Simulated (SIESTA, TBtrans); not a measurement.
# H2 between adatoms on two Pt(111) faces, 3 x 3 cell (relaxed at zero bias, lead layers held): electron transport, part 3 of 3

The experiment to be met: platinum break junctions in hydrogen at 4.2 K show a sharp histogram peak just below 1 G0, assigned to one H2 molecule in the contact (Measurement of the conductance of a hydrogen molecule (2002), arXiv cond-mat/0208407). Aim: how much does the transmission of H2 between adatoms on two Pt(111) faces, 3 x 3 cell (relaxed at zero bias, lead layers held) hang on the level of theory, and what does each level cost? The current runs along the third cell vector; the first and last atoms are layers of the leads.

SIESTA 5.4.2 and TBtrans 5.4.2; PBE, numerical atomic orbitals (SZP), PseudoDojo norm-conserving files converted to PSML; other levels are named step by step (the session's first sound run).

So far, conductance (G₀): step 5 (transmission at zero bias, case PBE, SZP, periodic) 0.892; step 7 (case basis SZ) 0.976. Also open channels of the lead: step 5 16.2.

## 8. The junction at zero bias, case functional LDA

This step: LDA, numerical atomic orbitals (SZP), PseudoDojo norm-conserving files converted to PSML; periodic run of the junction (SIESTA 5.4.2).

Changed here: functional LDA. The functional moves the levels of the channel against the Fermi level. The electrode was run again at this level first.

DEV.fdf reads:

```
SystemLabel DEV
NumberOfAtoms 76
NumberOfSpecies 2
%block ChemicalSpeciesLabel
  1 78 Pt
  2 1 H
%endblock ChemicalSpeciesLabel
LatticeConstant 1.0 Ang
%block LatticeVectors
  8.421642 0.000000 0.000000
  4.210821 7.293356 0.000000
  0.000000 0.000000 24.570309
%endblock LatticeVectors
AtomicCoordinatesFormat Ang
%block AtomicCoordinatesAndAtomicSpecies
  0.000000 0.000000 1.146040 1
  1.403607 2.431119 1.146040 1
  2.807214 4.862237 1.146040 1
  2.807214 0.000000 1.146040 1
  4.210821 2.431119 1.146040 1
  5.614428 4.862237 1.146040 1
  5.614428 0.000000 1.146040 1
  7.018035 2.431119 1.146040 1
  8.421642 4.862237 1.146040 1
  1.403607 0.810373 3.438121 1
  2.807214 3.241491 3.438121 1
  4.210821 5.672610 3.438121 1
  4.210821 0.810373 3.438121 1
  5.614428 3.241491 3.438121 1
  7.018035 5.672610 3.438121 1
  7.018035 0.810373 3.438121 1
  8.421642 3.241491 3.438121 1
  9.825249 5.672610 3.438121 1
  2.807214 1.620746 5.730201 1
  4.210821 4.051864 5.730201 1
  5.614428 6.482983 5.730201 1
  5.614428 1.620746 5.730201 1
  7.018035 4.051864 5.730201 1
  8.421642 6.482983 5.730201 1
  8.421642 1.620746 5.730201 1
  9.825249 4.051864 5.730201 1
  11.228856 6.482983 5.730201 1
  4.210790 2.431101 7.740353 1
  4.210829 2.431124 9.390926 2
  4.210814 2.431115 10.595938 2
  4.210852 2.431137 12.247177 1
  1.403607 0.810373 14.255946 1
  2.807214 3.241491 14.255946 1
  4.210821 5.672610 14.255946 1
  4.210821 0.810373 14.255946 1
  5.614428 3.241491 14.255946 1
  7.018035 5.672610 14.255946 1
  7.018035 0.810373 14.255946 1
  8.421642 3.241491 14.255946 1
  9.825249 5.672610 14.255946 1
  2.807214 1.620746 16.548027 1
  4.210821 4.051864 16.548027 1
  5.614428 6.482983 16.548027 1
  5.614428 1.620746 16.548027 1
  7.018035 4.051864 16.548027 1
  8.421642 6.482983 16.548027 1
  8.421642 1.620746 16.548027 1
  9.825249 4.051864 16.548027 1
  11.228856 6.482983 16.548027 1
  0.000000 0.000000 18.840108 1
  1.403607 2.431119 18.840108 1
  2.807214 4.862237 18.840108 1
  2.807214 0.000000 18.840108 1
  4.210821 2.431119 18.840108 1
  5.614428 4.862237 18.840108 1
  5.614428 0.000000 18.840108 1
  7.018035 2.431119 18.840108 1
  8.421642 4.862237 18.840108 1
  1.403607 0.810373 21.132188 1
  2.807214 3.241491 21.132188 1
  4.210821 5.672610 21.132188 1
  4.210821 0.810373 21.132188 1
  5.614428 3.241491 21.132188 1
  7.018035 5.672610 21.132188 1
  7.018035 0.810373 21.132188 1
  8.421642 3.241491 21.132188 1
  9.825249 5.672610 21.132188 1
  2.807214 1.620746 23.424269 1
  4.210821 4.051864 23.424269 1
  5.614428 6.482983 23.424269 1
  5.614428 1.620746 23.424269 1
  7.018035 4.051864 23.424269 1
  8.421642 6.482983 23.424269 1
  8.421642 1.620746 23.424269 1
  9.825249 4.051864 23.424269 1
  11.228856 6.482983 23.424269 1
%endblock AtomicCoordinatesAndAtomicSpecies
XC.Functional LDA
XC.Authors PW92
PAO.BasisSize SZP
PAO.EnergyShift 0.01 Ry
PAO.SplitNorm 0.15
Mesh.Cutoff 250 Ry
ElectronicTemperature 300 K
Spin non-polarized
MaxSCFIterations 200
SCF.MustConverge true
SCF.DM.Tolerance 0.0001
SCF.H.Tolerance 0.001 eV
SCF.Mixer.Method Pulay
SCF.Mixer.Weight 0.05
SCF.Mixer.History 10
WriteMullikenPop 1
%block kgrid.MonkhorstPack
  3 0 0 0.0
  0 3 0 0.0
  0 0 1 0.0
%endblock kgrid.MonkhorstPack
%block TS.Elecs
  Left
  Right
%endblock TS.Elecs
%block TS.Elec.Left
  HS ELEC.TSHS
  chemical-potential Left
  semi-inf-direction -A3
  electrode-position 1
  bulk false
  Eta 0.0001 eV
  Out-of-core true
  tbt.Out-of-core false
%endblock TS.Elec.Left
%block TS.Elec.Right
  HS ELEC.TSHS
  chemical-potential Right
  semi-inf-direction +A3
  electrode-position end -1
  bulk false
  Eta 0.0001 eV
  Out-of-core true
  tbt.Out-of-core false
%endblock TS.Elec.Right
%block TS.ChemPots
  Left
  Right
%endblock TS.ChemPots
%block TS.ChemPot.Left
  mu V/2
  contour.eq
    begin
      C-Left
      T-Left
    end
%endblock TS.ChemPot.Left
%block TS.Contour.C-Left
  part circle
  from -120.0 eV + V/2 to -10 kT + V/2
  points 40
  method g-legendre
%endblock TS.Contour.C-Left
%block TS.Contour.T-Left
  part tail
  from prev to inf
  points 10
  method g-fermi
%endblock TS.Contour.T-Left
%block TS.ChemPot.Right
  mu -V/2
  contour.eq
    begin
      C-Right
      T-Right
    end
%endblock TS.ChemPot.Right
%block TS.Contour.C-Right
  part circle
  from -120.0 eV - V/2 to -10 kT - V/2
  points 40
  method g-legendre
%endblock TS.Contour.C-Right
%block TS.Contour.T-Right
  part tail
  from prev to inf
  points 10
  method g-fermi
%endblock TS.Contour.T-Right
TS.Elecs.Neglect.Principal true
TS.Contours.Eq.Pole 2.5 eV
%block TS.Contours.nEq
  neq
%endblock TS.Contours.nEq
%block TS.Contour.nEq.neq
  part line
  from -|V|/2 - 5 kT to |V|/2 + 5 kT
  delta 0.02 eV
  method mid-rule
%endblock TS.Contour.nEq.neq
SaveElectrostaticPotential true
DM.UseSaveDM true
SolutionMethod diagon
TS.HS.Save true
```

Run with:

```
$ OMP_NUM_THREADS=1 mpirun -n 4 siesta DEV.fdf > lda.scf0.out
```

Log:

```text
[...]
initatomlists: Number of atoms, orbitals, and projectors:     76   970  2378
siesta: k-grid: Number of k-points = 5
Attempting to read DM from file... Failed...
InitMesh: MESH = 72 x 72 x 240 = 1244160
[...]
iscf     Eharris(eV)        E_KS(eV)     FreeEng(eV)     dDmax    Ef(eV) dHmax(eV)
[...]
scf:   33  -263066.018046  -263066.018085  -263066.421411  0.000070 -3.272869  0.002555
   scf:   34  -263066.018020  -263066.018053  -263066.421412  0.000063 -3.272863  0.001778
   scf:   35  -263066.018035  -263066.018044  -263066.421413  0.000054 -3.272852  0.001062
   scf:   36  -263066.018019  -263066.018032  -263066.421413  0.000031 -3.272813  0.000374
[...]
SCF Convergence by DM+H criterion
max |DM_out - DM_in|         :     0.0000305400
max |H_out - H_in|      (eV) :     0.0003736336
SCF cycle converged after 36 iterations
siesta:         Total = -263066.018032
siesta:         Fermi =      -3.272813
dhscf: Vacuum level (max, mean) =    2.312343    2.274198 eV
Job completed
```

Elapsed: 5.1 min, on 4 MPI ranks of Arm Neoverse V2, shared host; peak memory 1.2 GiB.

The largest force on an atom between the electrode layers is 1.1 eV/Å; atoms there that the relaxation held count too.

## 9. Transmission at zero bias, case functional LDA

This step: LDA, numerical atomic orbitals (SZP), PseudoDojo norm-conserving files converted to PSML; Hamiltonian of the periodic cell between leads' self-energies (TBtrans 5.4.2).

TBT.fdf reads:

```
TS.Voltage 0 eV
TBT.HS DEV.TSHS
%block TBT.k
  4 0 0 0.0
  0 4 0 0.0
  0 0 1 0.0
%endblock TBT.k
%block TBT.Contour.line
  from -0.62 eV to 0.62 eV
  delta 0.04 eV
  method mid-rule
%endblock TBT.Contour.line
TBT.T.Bulk true
TBT.DOS.Gf true
TBT.T.Eig 5
TBT.Elecs.Eta 0.0001 eV
%include DEV.fdf
```

Run with:

```
$ OMP_NUM_THREADS=1 mpirun -n 4 tbtrans TBT.fdf > lda.tbt0.out
```

Log:

```text
[set-up: chosen lines alone; mixer, timer, moment and ruler lines and repeats of a warning are left out throughout]
                           *  WELCOME TO TBtrans  *
reinit: Reading from file TBT.fdf
reinit: System Label: DEV
tbt: Number of transport k-points = 10
tbt: Electronic temperature (reference)             =  300.0000 K
tbt: No applied bias
tbt:           >> Electrodes <<
tbt: >> Left
tbt:   Chemical shift                               =    0.000000 eV
tbt:   Electronic temperature                       =  300.000000 K
[...]
tbt:   Electronic temperature                       =  300.000000 K
tbt:   Electrode self-energy imaginary Eta          =  0.1000E-03 eV
ts:              >> TBtrans contour <<
 Left principal cell is perfect!
 Right principal cell is perfect!
Region (22): [A]-device
  [ 28 -- 49 ]
  [ 1 -- 27 ]
  [ 28 -- 30 ]
  [ 50 -- 76 ]
  [ 31 -- 49 ]
Region (2): [TRI] device region
tbt: [memory] sum of electrode and sparse: 32.552 MB
tbt: Estimated file size of DEV.TBT.nc: 1.167 MB
[...]
Currents (ensure entire Fermi function window):
Left -> Right, V [V] / I [A]:  0.00000     V /  0.00000     A
Left -> Right, V [V] / P [W]:  0.00000     V /  0.00000     W
```

Elapsed: 5.8 min, on 4 MPI ranks; peak memory 0.42 GiB.

One spin. Table of transmission by energy, zero at the Fermi level:

```
energy (eV)  transmission
     -0.600         0.677
     -0.560         0.729
     -0.480         0.745
     -0.440         0.848
     -0.360         0.892
     -0.320         0.987
     -0.280         0.999
     -0.240         0.991
     -0.200         0.968
     -0.160         0.935
     -0.080         0.866
     -0.040         0.893
      0.000         0.905
      0.040         0.899
      0.080         0.896
      0.160         0.906
      0.200         0.923
      0.240         0.934
      0.320         0.940
      0.360         0.945
      0.440         0.950
      0.480         0.951
      0.560         0.950
      0.600         0.950
```

The conductance is 0.898 G0, 0.70 % over that of the case PBE, SZP, periodic. The largest eigenchannels at the Fermi level pass 0.88 and 0.016 (means over the transverse mesh).

## 10. The ladder of levels

This step: transmission of one junction over levels of basis, functional and code, with cost (SIESTA post-processed).

The levels are set side by side. They share one geometry, unless a row names other leads, so they differ by the settings that each row names.

Times from shared hosts. Ladder, by row:

```
             level  program  T at E_F, sum over listed spins  conductance (G0)  r.m.s. of T(E) from the first row  core-minutes, all zero-bias steps
PBE, SZP, periodic  TBtrans                           0.9002            0.8922                                  0                              43.68
          basis SZ  TBtrans                           0.9789            0.9759                             0.1282                              17.85
    functional LDA  TBtrans                           0.9048            0.8985                            0.01065                              46.81
```

1e-10 stands for smaller values and for energies where a level's lead has no channel. The transmission by energy, zero at the Fermi level:

```
energy (eV)  PBE, SZP, periodic  basis SZ  functional LDA
     -0.600               0.695     0.967           0.677
     -0.560               0.725     0.987           0.729
     -0.480               0.741     0.935           0.745
     -0.440               0.849     0.989           0.848
     -0.360               0.886     0.998           0.892
     -0.320               0.983     0.997           0.987
     -0.280               0.999     0.995           0.999
     -0.240               0.990     0.993           0.991
     -0.200               0.965     0.990           0.968
     -0.160               0.936     0.977           0.935
     -0.120               0.961     0.959           0.953
     -0.080               0.825     0.970           0.866
     -0.040               0.895     0.967           0.893
      0.000               0.900     0.979           0.905
      0.040               0.894     0.978           0.899
      0.080               0.888     0.987           0.896
      0.160               0.899     0.989           0.906
      0.200               0.916     0.978           0.923
      0.240               0.931     0.955           0.934
      0.320               0.938     0.902           0.940
      0.360               0.943     0.884           0.945
      0.440               0.950     0.849           0.950
      0.480               0.951     0.819           0.951
      0.560               0.950     0.765           0.950
      0.600               0.949     0.751           0.950
```

## 11. Outcome

```json
{"conductance, PBE, SZP, periodic": "0.892 G₀", "conductance, basis SZ": "0.976 G₀", "conductance, functional LDA": "0.898 G₀", "largest force component left on a free atom in the relaxation shown, at its settings": "0.0480 eV/Å"}
```

In words: The conductance is 0.892 G0 by PBE, SZP, periodic and spans 0.892 (PBE, SZP, periodic) to 0.976 G0 (basis SZ) over the 3 levels of the ladder counted here; side tests aren't counted. So the choice hardly matters here. Against the experiment, the case PBE, SZP, periodic gives 0.892 G0, which agrees; 3 of the 3 cases fall between 0.85 and 1 G0. A histogram averages over many geometries, of which this is one. Among rungs that give a conductance the cost spans 18 to 47 core-minutes on shared hosts, where costs within about 30 % count as alike and the number of cycles enters too; among the ladder's rungs the cheapest within 10 % of the conductance by PBE, SZP, periodic is basis SZ, a match at the Fermi level that need not hold over the whole curve. The lower face lies in the electrode layer itself, so the junction's own Hamiltonian is kept there and the leads enter by their self-energies alone. The transverse mesh and the energy step were not refined, so the conductance is not shown to be converged. Spin-orbit coupling is left out. Of the session's 11 records, 2 are not shown: repeated electrode runs and relaxations, cycles of the same form as earlier ones, some side tests of settings, or summaries that rest on unsound runs.

[Logs are printed without paths, hosts, clocks, repeated set-up lines and the standing remarks that a program may print on its own settings, such as how far it seeks lower states.]

[Hosts, paths, dates, database ids (printed as entryN), source tags and the programs' standing remarks are cut or masked in the printed files.]

[The hand estimate by Mott's formula is printed only where it lies within 25 % of the full integral.]
